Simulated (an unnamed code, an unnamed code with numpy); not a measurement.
# RbBr: band edges against volume, part 3 of 3

Wanted: the band edges of RbBr over a range of volumes.

unnamed code; DFT LDA, scalar-relativistic, plane waves, PAW.

So far, gap on the ground-state mesh (eV): step 2 (the cell as tabulated) 3.95; step 3 (V/V0 1.06) 3.82; step 5 (smearing width 0.01 eV, V/V0 1.06) 3.82; step 8 (smearing width 0.01 eV, V/V0 1.03) 3.88; step 11 (smearing width 0.01 eV, V/V0 0.97) 4.02.

The database entry behind the starting cell differs from later determinations by our own check (about 0.5 % short), so it need not match the best structure at ambient conditions.

## (13) Band mesh and path, V/V0 0.94

input.yaml reads:

```yaml
crystal:
  lattice:
    - [0.0, 3.3570415946, 3.3570415946]
    - [3.3570415946, 0.0, 3.3570415946]
    - [3.3570415946, 3.3570415946, 0.0]
  atoms:
    - { symbol: Rb, position: [0.0, 0.0, 0.0] }
    - { symbol: Br, position: [0.5, 0.5, 0.5] }
kpoints:
  mp_grid: { grid: [6, 6, 6] }
  band_path:
    path:
      - [[0.0, 0.0, 0.0], [0.5, 0.0, 0.5], [0.625, 0.25, 0.625]]
      - [[0.375, 0.375, 0.75], [0.0, 0.0, 0.0], [0.5, 0.5, 0.5], [0.5, 0.25, 0.75], [0.5, 0.0, 0.5]]
    npoints: 8
hamiltonian:
  xc: lda
scf:
  occupations: { method: gaussian, width: 0.01 }
  n_extra_bands: 8
output:
  eigenvalues: true
  boltztrap: { nscf_kmesh: [12, 12, 12] }
checkpoint:
  read: start.run
  write: ck
  compress: false
  write_wavefunctions: false
  write_every: 100000
```

Run with:

```sh
> dft run input.yaml --threads 4 --pin off --max-ram 8192MiB --backend cpu --events-out ev --progress --plain --runs-dir out
```

Numbers of over 12 decimals in the logs are rounded to 6 here.

What it wrote:

```text
[...]
Crystal: 2 atoms, lattice volume = 75.666 Å³
Basis set: ecut = 420 eV, 1459 PW (Γ)
Bands: 16, of which v1, the nominal top of the filled ones, is band 8 counted from 1 (7 counted from 0)
Symmetry: 48 space group operations
[...]
k-points: 16 of 216
[...]
--- Band table (eV; the first three rows and the last of 16) ---
  k-point 0: bands = [... 4 lower, -6.9457, 1.3635, 1.3635, 1.3635, 5.4669, 8.4116, 8.4116, 8.4116, ... 4 higher]
  k-point 1: bands = [... 4 lower, -6.9307, 0.9926, 1.2464, 1.2464, 6.1775, 8.2595, 8.7634, 8.7634, ... 4 higher]
  k-point 2: bands = [... 4 lower, -6.9011, 0.4264, 1.0303, 1.0303, 7.4621, 8.4885, 9.7450, 9.7450, ... 4 higher]
  k-point 15: bands = [... 4 lower, -6.9523, 0.8752, 0.9109, 1.0766, 7.3647, 9.1847, 9.1859, 10.3269, ... 4 higher]
[key lines of the parts left out:]
SCF converged after 2 iterations
Free energy (F): -5868.125035 eV
Fermi energy:    3.415200 eV
```

The job ended after 1 s (4 threads of Intel Xeon Platinum 8488C (Sapphire Rapids), shared host; peak memory 0.36 GiB).

Electronic bands along the path, in eV, zero at the Fermi level of the run; v1 is the highest filled band, c1 the lowest empty one:

```csv
point,v3,v2,v1,c1,c2,c3,c4
Γ,-2.05,-2.05,-2.05,2.05,5.00,5.00,5.00
halfway,-2.77,-2.16,-2.16,3.50,3.86,6.48,6.60
X,-2.56,-2.22,-2.22,3.18,4.98,7.08,7.14
halfway,-2.54,-2.35,-2.26,3.40,5.28,6.67,7.27
U,-2.62,-2.50,-2.36,3.99,5.96,6.06,6.81
jump to K,-2.62,-2.50,-2.36,3.99,5.96,6.06,6.81
halfway,-2.86,-2.39,-2.23,3.85,4.67,5.82,6.65
Γ,-2.05,-2.05,-2.05,2.05,5.00,5.00,5.00
halfway,-2.73,-2.28,-2.28,3.43,4.86,5.77,5.77
L,-3.22,-2.48,-2.48,4.57,5.57,7.40,7.40
halfway,-2.95,-2.46,-2.44,4.71,5.18,6.81,6.92
W,-2.64,-2.43,-2.43,4.79,4.79,6.17,6.57
halfway,-2.53,-2.44,-2.29,3.62,5.49,6.25,7.12
X,-2.56,-2.22,-2.22,3.18,4.98,7.08,7.14
```

The electronic bands as a text plot (rows in eV, shown from -3.2 to 6.0 only):

```
    5.8 |+   +           ++     +     ++    +               +
    5.4 |  ++          ++  +     ++++      +   +++++++      +++
    5.0 |++          ++     ++     ++++++++ +++       +++  +   ++
    4.7 |  ++      ++      ++++++++++      +    +++++++++++
    4.3 |    +    +           ++               +           ++
    3.9 |     ++++       ++     +            ++
    3.5 |     +++++    ++                   +                ++
    3.1 |    +     ++++          ++                            ++
    2.7 |  ++                      ++      +
    2.3 | +                          +  +++
    2.0 |+                            ++
    1.6 |
    1.2 |
    0.8 |
    0.4 |
    0.0 |
   -0.3 |
   -0.7 |
   -1.1 |
   -1.5 |
   -1.9 |**                          ****
   -2.3 | ****************************  ********      ***********
   -2.6 |    *****************   **        **   ******* *********
   -3.0 |                   *****            ***********
         Γ           X  U|K            Γ         L        W     X
```

The path shows a direct gap of 4.10 eV (valence top at Γ, conduction bottom at Γ).

## (14) Effective masses, V/V0 0.94

input.yaml, the sections that differ from step 13:

```yaml
kpoints:
  mp_grid: { grid: [6, 6, 6] }
output:
  eigenvalues: true
  eigenstates:
    kpoints:
      - [0.0, 0.0, 0.0]
      - [0.0, 0.004274318, 0.004274318]
      - [0.004274318, 0.0, 0.004274318]
      - [0.004274318, 0.004274318, 0.0]
      - [0.003022399, 0.003022399, 0.006044799]
      - [-0.003022399, 0.003022399, 0.0]
      - [0.003022399, 0.006044799, 0.003022399]
      - [-0.003022399, 0.0, 0.003022399]
      [... 98 more points cut here ...]
# crystal, hamiltonian, scf, checkpoint: as in step 13
```

What it wrote:

```text
[...]
Crystal: 2 atoms, lattice volume = 75.666 Å³
Basis set: ecut = 420 eV, 1459 PW (Γ)
Bands: 16, of which v1, the nominal top of the filled ones, is band 8 counted from 1 (7 counted from 0)
Symmetry: 48 space group operations
[...]
k-points: 16 of 216
[...]
--- Band table (eV; the first three rows and the last of 16) ---
  k-point 0: bands = [... 4 lower, -6.9457, 1.3635, 1.3635, 1.3635, 5.4669, 8.4116, 8.4116, 8.4116, ... 4 higher]
  k-point 1: bands = [... 4 lower, -6.9307, 0.9926, 1.2464, 1.2464, 6.1775, 8.2595, 8.7634, 8.7634, ... 4 higher]
  k-point 2: bands = [... 4 lower, -6.9011, 0.4264, 1.0303, 1.0303, 7.4621, 8.4885, 9.7450, 9.7450, ... 4 higher]
  k-point 15: bands = [... 4 lower, -6.9523, 0.8752, 0.9109, 1.0766, 7.3647, 9.1847, 9.1859, 10.3269, ... 4 higher]
[key lines of the parts left out:]
SCF converged after 2 iterations
Free energy (F): -5868.125035 eV
Fermi energy:    3.415200 eV
```

Wall time 1.3 s (4 threads); peak memory 0.39 GiB.

Principal masses from central differences at 0.008 and 0.03 1/Å; none where several bands meet, where no mass tensor could be fitted or where the gap at the point is too small for a parabola. Band extrema:

```csv
band,point,k1,k2,k3,valleys in the zone,degeneracy,E - E_VBM (eV),direct gap there (eV),m1 (m_e),m2 (m_e),m3 (m_e),DOS mass of one valley (m_e),conductivity mass (m_e),non-parabolicity (1/eV)
conduction,Γ,0,0,0,1,1,4.103,4.103,0.34,0.34,0.34,0.34,0.34,-
valence,Γ,0,0,0,1,3,0,4.103,-,-,-,-,-,-
```

At V/V0 = 0.94 the gap is 4.10 eV, from Γ to Γ, against 4.02 eV (Γ to Γ) at 0.97.

## (15) Another volume, V/V0 0.9

The next volume of the series.

The cell differs from the one that the last finished run ended in (a 4.748 → 4.679 Å, b 4.748 → 4.679 Å, c 4.748 → 4.679 Å).

input.yaml reads:

```yaml
crystal:
  lattice:
    - [0.0, 3.308732121, 3.308732121]
    - [3.308732121, 0.0, 3.308732121]
    - [3.308732121, 3.308732121, 0.0]
  atoms:
    - { symbol: Rb, position: [0.0, 0.0, 0.0] }
    - { symbol: Br, position: [0.5, 0.5, 0.5] }
kpoints:
  mp_grid: { grid: [6, 6, 6] }
hamiltonian:
  xc: lda
scf:
  occupations: { method: gaussian, width: 0.02 }
output:
  forces: true
  stress: true
  eigenvalues: true
```

What it wrote:

```text
[...]
Crystal: 2 atoms, lattice volume = 72.446 Å³
Basis set: ecut = 420 eV, 1411 PW (Γ)
Bands: 12, of which v1, the nominal top of the filled ones, is band 8 counted from 1 (7 counted from 0)
Symmetry: 48 space group operations
[...]
k-points: 16 of 216
[...]
P = ⅓ Tr σ = 0.4421 GPa (4.421 kbar)
--- Band table (eV; the first three rows and the last of 16) ---
  k-point 0: bands = [... 4 lower, -6.5456, 1.6925, 1.6925, 1.6925, 5.9119, 8.7366, 8.7366, 8.7366]
  k-point 1: bands = [... 4 lower, -6.5261, 1.2927, 1.5613, 1.5613, 6.6548, 8.5928, 9.1037, 9.1037]
  k-point 2: bands = [... 4 lower, -6.4873, 0.6850, 1.3208, 1.3208, 7.9339, 8.9081, 10.1299, 10.1299]
  k-point 15: bands = [... 4 lower, -6.5507, 1.1642, 1.2355, 1.4018, 7.6745, 9.6127, 9.7064, 10.8367]
[key lines of the parts left out:]
SCF converged after 6 iterations
Free energy (F): -5868.124593 eV
Fermi energy:    3.802257 eV
```

The job ended after 0.38 s (4 threads; peak memory 0.38 GiB; 0.9 s of CPU time).

The run ends at a pressure of 0.44 GPa.

## (16) Bands over the whole zone, V/V0 0.9

input.yaml, the sections that differ from step 15:

```yaml
kpoints:
  mp_grid: { grid: [6, 6, 6] }
  band_path:
    path:
      - [[0.0, 0.0, 0.0], [0.5, 0.0, 0.5], [0.625, 0.25, 0.625]]
      - [[0.375, 0.375, 0.75], [0.0, 0.0, 0.0], [0.5, 0.5, 0.5], [0.5, 0.25, 0.75], [0.5, 0.0, 0.5]]
    npoints: 8
scf:
  occupations: { method: gaussian, width: 0.01 }
  n_extra_bands: 8
output:
  eigenvalues: true
  boltztrap: { nscf_kmesh: [12, 12, 12] }
checkpoint:
  read: start.run
  write: ck
  compress: false
  write_wavefunctions: false
  write_every: 100000
# crystal, hamiltonian: as in step 15
```

What it wrote:

```text
[...]
Crystal: 2 atoms, lattice volume = 72.446 Å³
Basis set: ecut = 420 eV, 1411 PW (Γ)
Bands: 16, of which v1, the nominal top of the filled ones, is band 8 counted from 1 (7 counted from 0)
Symmetry: 48 space group operations
[...]
k-points: 16 of 216
[...]
--- Band table (eV; the first three rows and the last of 16) ---
  k-point 0: bands = [... 4 lower, -6.5457, 1.6925, 1.6925, 1.6925, 5.9119, 8.7366, 8.7366, 8.7366, ... 4 higher]
  k-point 1: bands = [... 4 lower, -6.5261, 1.2927, 1.5613, 1.5613, 6.6548, 8.5928, 9.1037, 9.1037, ... 4 higher]
  k-point 2: bands = [... 4 lower, -6.4873, 0.6850, 1.3209, 1.3209, 7.9339, 8.9081, 10.1299, 10.1299, ... 4 higher]
  k-point 15: bands = [... 4 lower, -6.5508, 1.1643, 1.2356, 1.4018, 7.6745, 9.6127, 9.7063, 10.8367, ... 4 higher]
[key lines of the parts left out:]
SCF converged after 2 iterations
Free energy (F): -5868.124593 eV
Fermi energy:    3.802223 eV
```

It took 0.99 s on 4 threads; peak memory 0.36 GiB.

## (17) Curvature at the band edges, V/V0 0.9

input.yaml, the sections that differ from step 16:

```yaml
kpoints:
  mp_grid: { grid: [6, 6, 6] }
output:
  eigenvalues: true
  eigenstates:
    kpoints:
      - [0.0, 0.0, 0.0]
      - [0.0, 0.004212809, 0.004212809]
      - [0.004212809, 0.0, 0.004212809]
      - [0.004212809, 0.004212809, 0.0]
      - [0.002978906, 0.002978906, 0.005957811]
      - [-0.002978906, 0.002978906, 0.0]
      - [0.002978906, 0.005957811, 0.002978906]
      - [-0.002978906, 0.0, 0.002978906]
      [... 151 more points cut here ...]
# crystal, hamiltonian, scf, checkpoint: as in step 16
```

What it wrote:

```text
[...]
Crystal: 2 atoms, lattice volume = 72.446 Å³
Basis set: ecut = 420 eV, 1411 PW (Γ)
Bands: 16, of which v1, the nominal top of the filled ones, is band 8 counted from 1 (7 counted from 0)
Symmetry: 48 space group operations
[...]
k-points: 16 of 216
[...]
--- Band table (eV; the first three rows and the last of 16) ---
  k-point 0: bands = [... 4 lower, -6.5457, 1.6925, 1.6925, 1.6925, 5.9119, 8.7366, 8.7366, 8.7366, ... 4 higher]
  k-point 1: bands = [... 4 lower, -6.5261, 1.2927, 1.5613, 1.5613, 6.6548, 8.5928, 9.1037, 9.1037, ... 4 higher]
  k-point 2: bands = [... 4 lower, -6.4873, 0.6850, 1.3209, 1.3209, 7.9339, 8.9081, 10.1299, 10.1299, ... 4 higher]
  k-point 15: bands = [... 4 lower, -6.5508, 1.1643, 1.2356, 1.4018, 7.6745, 9.6127, 9.7063, 10.8367, ... 4 higher]
[key lines of the parts left out:]
SCF converged after 2 iterations
Free energy (F): -5868.124593 eV
Fermi energy:    3.802223 eV
```

It took 1.6 s on 4 threads; peak memory 0.42 GiB.

At V/V0 = 0.9 the gap is 4.22 eV, from Γ to Γ, against 4.10 eV (Γ to Γ) at 0.94.

## (18) Another volume, V/V0 0.85

The next volume of the series.

The cell differs from the one that the last finished run ended in (a 4.679 → 4.591 Å, b 4.679 → 4.591 Å, c 4.679 → 4.591 Å).

input.yaml reads:

```yaml
crystal:
  lattice:
    - [0.0, 3.2462882488, 3.2462882488]
    - [3.2462882488, 0.0, 3.2462882488]
    - [3.2462882488, 3.2462882488, 0.0]
  atoms:
    - { symbol: Rb, position: [0.0, 0.0, 0.0] }
    - { symbol: Br, position: [0.5, 0.5, 0.5] }
kpoints:
  mp_grid: { grid: [6, 6, 6] }
hamiltonian:
  xc: lda
scf:
  occupations: { method: gaussian, width: 0.02 }
output:
  forces: true
  stress: true
  eigenvalues: true
```

What it wrote:

```text
[...]
Crystal: 2 atoms, lattice volume = 68.421 Å³
Basis set: ecut = 420 eV, 1363 PW (Γ)
Bands: 12, of which v1, the nominal top of the filled ones, is band 8 counted from 1 (7 counted from 0)
Symmetry: 48 space group operations
[...]
k-points: 16 of 216
[...]
P = ⅓ Tr σ = 1.8042 GPa (18.042 kbar)
--- Band table (eV; the first three rows and the last of 16) ---
  k-point 0: bands = [... 4 lower, -6.0006, 2.1550, 2.1550, 2.1550, 6.5380, 9.1821, 9.1821, 9.1821]
  k-point 1: bands = [... 4 lower, -5.9734, 1.7147, 2.0028, 2.0028, 7.3239, 9.0511, 9.5702, 9.5702]
  k-point 2: bands = [... 4 lower, -5.9192, 1.0485, 1.7264, 1.7264, 8.5694, 9.5077, 10.6572, 10.6572]
  k-point 15: bands = [... 4 lower, -6.0027, 1.5701, 1.6993, 1.8635, 8.1001, 10.1964, 10.4249, 11.5389]
[key lines of the parts left out:]
SCF converged after 6 iterations
Free energy (F): -5868.097337 eV
Fermi energy:    4.346568 eV
```

It took 0.35 s on 4 threads; peak memory 0.34 GiB; 0.84 s of CPU time.

The run ends at a pressure of 1.80 GPa.

## (19) Bands over the whole zone, V/V0 0.85

input.yaml, the sections that differ from step 18:

```yaml
kpoints:
  mp_grid: { grid: [6, 6, 6] }
  band_path:
    path:
      - [[0.0, 0.0, 0.0], [0.5, 0.0, 0.5], [0.625, 0.25, 0.625]]
      - [[0.375, 0.375, 0.75], [0.0, 0.0, 0.0], [0.5, 0.5, 0.5], [0.5, 0.25, 0.75], [0.5, 0.0, 0.5]]
    npoints: 8
scf:
  occupations: { method: gaussian, width: 0.01 }
  n_extra_bands: 8
output:
  eigenvalues: true
  boltztrap: { nscf_kmesh: [12, 12, 12] }
checkpoint:
  read: start.run
  write: ck
  compress: false
  write_wavefunctions: false
  write_every: 100000
# crystal, hamiltonian: as in step 18
```

What it wrote:

```text
[...]
Crystal: 2 atoms, lattice volume = 68.421 Å³
Basis set: ecut = 420 eV, 1363 PW (Γ)
Bands: 16, of which v1, the nominal top of the filled ones, is band 8 counted from 1 (7 counted from 0)
Symmetry: 48 space group operations
[...]
k-points: 16 of 216
[...]
--- Band table (eV; the first three rows and the last of 16) ---
  k-point 0: bands = [... 4 lower, -6.0006, 2.1550, 2.1550, 2.1550, 6.5380, 9.1821, 9.1821, 9.1821, ... 4 higher]
  k-point 1: bands = [... 4 lower, -5.9734, 1.7147, 2.0028, 2.0028, 7.3239, 9.0511, 9.5702, 9.5702, ... 4 higher]
  k-point 2: bands = [... 4 lower, -5.9192, 1.0485, 1.7264, 1.7264, 8.5694, 9.5077, 10.6572, 10.6572, ... 4 higher]
  k-point 15: bands = [... 4 lower, -6.0027, 1.5702, 1.6993, 1.8635, 8.1001, 10.1964, 10.4249, 11.5389, ... 4 higher]
[key lines of the parts left out:]
SCF converged after 2 iterations
Free energy (F): -5868.097337 eV
Fermi energy:    4.346532 eV
```

The job ended after 0.94 s (4 threads; peak memory 0.34 GiB).

## (20) Curvature at the band edges, V/V0 0.85

input.yaml, the sections that differ from step 19:

```yaml
kpoints:
  mp_grid: { grid: [6, 6, 6] }
output:
  eigenvalues: true
  eigenstates:
    kpoints:
      - [0.0, 0.0, 0.0]
      - [0.0, 0.004133303, 0.004133303]
      - [0.004133303, 0.0, 0.004133303]
      - [0.004133303, 0.004133303, 0.0]
      - [0.002922686, 0.002922686, 0.005845373]
      - [-0.002922686, 0.002922686, 0.0]
      - [0.002922686, 0.005845373, 0.002922686]
      - [-0.002922686, 0.0, 0.002922686]
      [... 151 more points cut here ...]
# crystal, hamiltonian, scf, checkpoint: as in step 19
```

What it wrote:

```text
[...]
Crystal: 2 atoms, lattice volume = 68.421 Å³
Basis set: ecut = 420 eV, 1363 PW (Γ)
Bands: 16, of which v1, the nominal top of the filled ones, is band 8 counted from 1 (7 counted from 0)
Symmetry: 48 space group operations
[...]
k-points: 16 of 216
[...]
--- Band table (eV; the first three rows and the last of 16) ---
  k-point 0: bands = [... 4 lower, -6.0006, 2.1550, 2.1550, 2.1550, 6.5380, 9.1821, 9.1821, 9.1821, ... 4 higher]
  k-point 1: bands = [... 4 lower, -5.9734, 1.7147, 2.0028, 2.0028, 7.3239, 9.0511, 9.5702, 9.5702, ... 4 higher]
  k-point 2: bands = [... 4 lower, -5.9192, 1.0485, 1.7264, 1.7264, 8.5694, 9.5077, 10.6572, 10.6572, ... 4 higher]
  k-point 15: bands = [... 4 lower, -6.0027, 1.5702, 1.6993, 1.8635, 8.1001, 10.1964, 10.4249, 11.5389, ... 4 higher]
[key lines of the parts left out:]
SCF converged after 2 iterations
Free energy (F): -5868.097337 eV
Fermi energy:    4.346532 eV
```

Elapsed: 1.6 s, on 4 threads; peak memory 0.42 GiB.

At V/V0 = 0.85 the gap is 4.38 eV, from Γ to Γ, against 4.22 eV (Γ to Γ) at 0.9.

## (21) The series

This step: DFT LDA, scalar-relativistic, plane waves, PAW (unnamed code with numpy post-processing).

Series, by row:

```csv
V/V0,pressure (GPa),gap (eV),VBM,CBM,electron conductivity mass (m_e),hole conductivity mass (m_e)
1.06,-1.8,3.816,Γ,Γ,0.364,3.24
1.03,-1.55,3.881,Γ,Γ,0.358,3.04
0.97,-0.84,4.024,Γ,Γ,0.346,2.65
0.94,-0.36,4.103,Γ,Γ,0.34,2.47
0.9,0.44,4.219,Γ,Γ,0.333,2.25
0.85,1.8,4.383,Γ,Γ,0.323,1.98
```

Gap against pressure:

```csv
pressure (GPa),gap (eV)
-1.80,3.82
-1.55,3.88
-0.84,4.02
-0.36,4.10
0.44,4.22
1.80,4.38
```

## (22) What came out

```yaml
v_v0_first_and_last: 1.06 and 0.85
pressure_gpa_first_and_last: -1.8 and 1.8
gap_ev_first_and_last: 3.816 and 4.383
electron_conductivity_mass_m_e_first_and_last: 0.364 and 0.323
hole_conductivity_mass_m_e_first_and_last: 3.24 and 1.98
```

What this shows: A parabola through the 4 points from -1.6 to 0.4 GPa with the conduction minimum at Γ gives a gap of 4.16 eV and a slope of 145 meV/GPa at zero pressure. The gap opens with pressure over the whole range. A real crystal may change phase within this range. Semilocal functionals usually give gaps that are too small, and light masses that are too light along with them. Spin–orbit coupling is left out, which can shift and split bands of the heavier elements.

[Launcher and loader lines and one remark on files are left out of these logs.]

[Logs are printed without paths, hosts, clocks, repeated set-up lines and the standing remarks that a program may print on its own settings, such as how far it seeks lower states.]

[Hosts, paths, dates, database ids (printed as entryN), source tags and the programs' standing remarks are cut or masked in the printed files.]
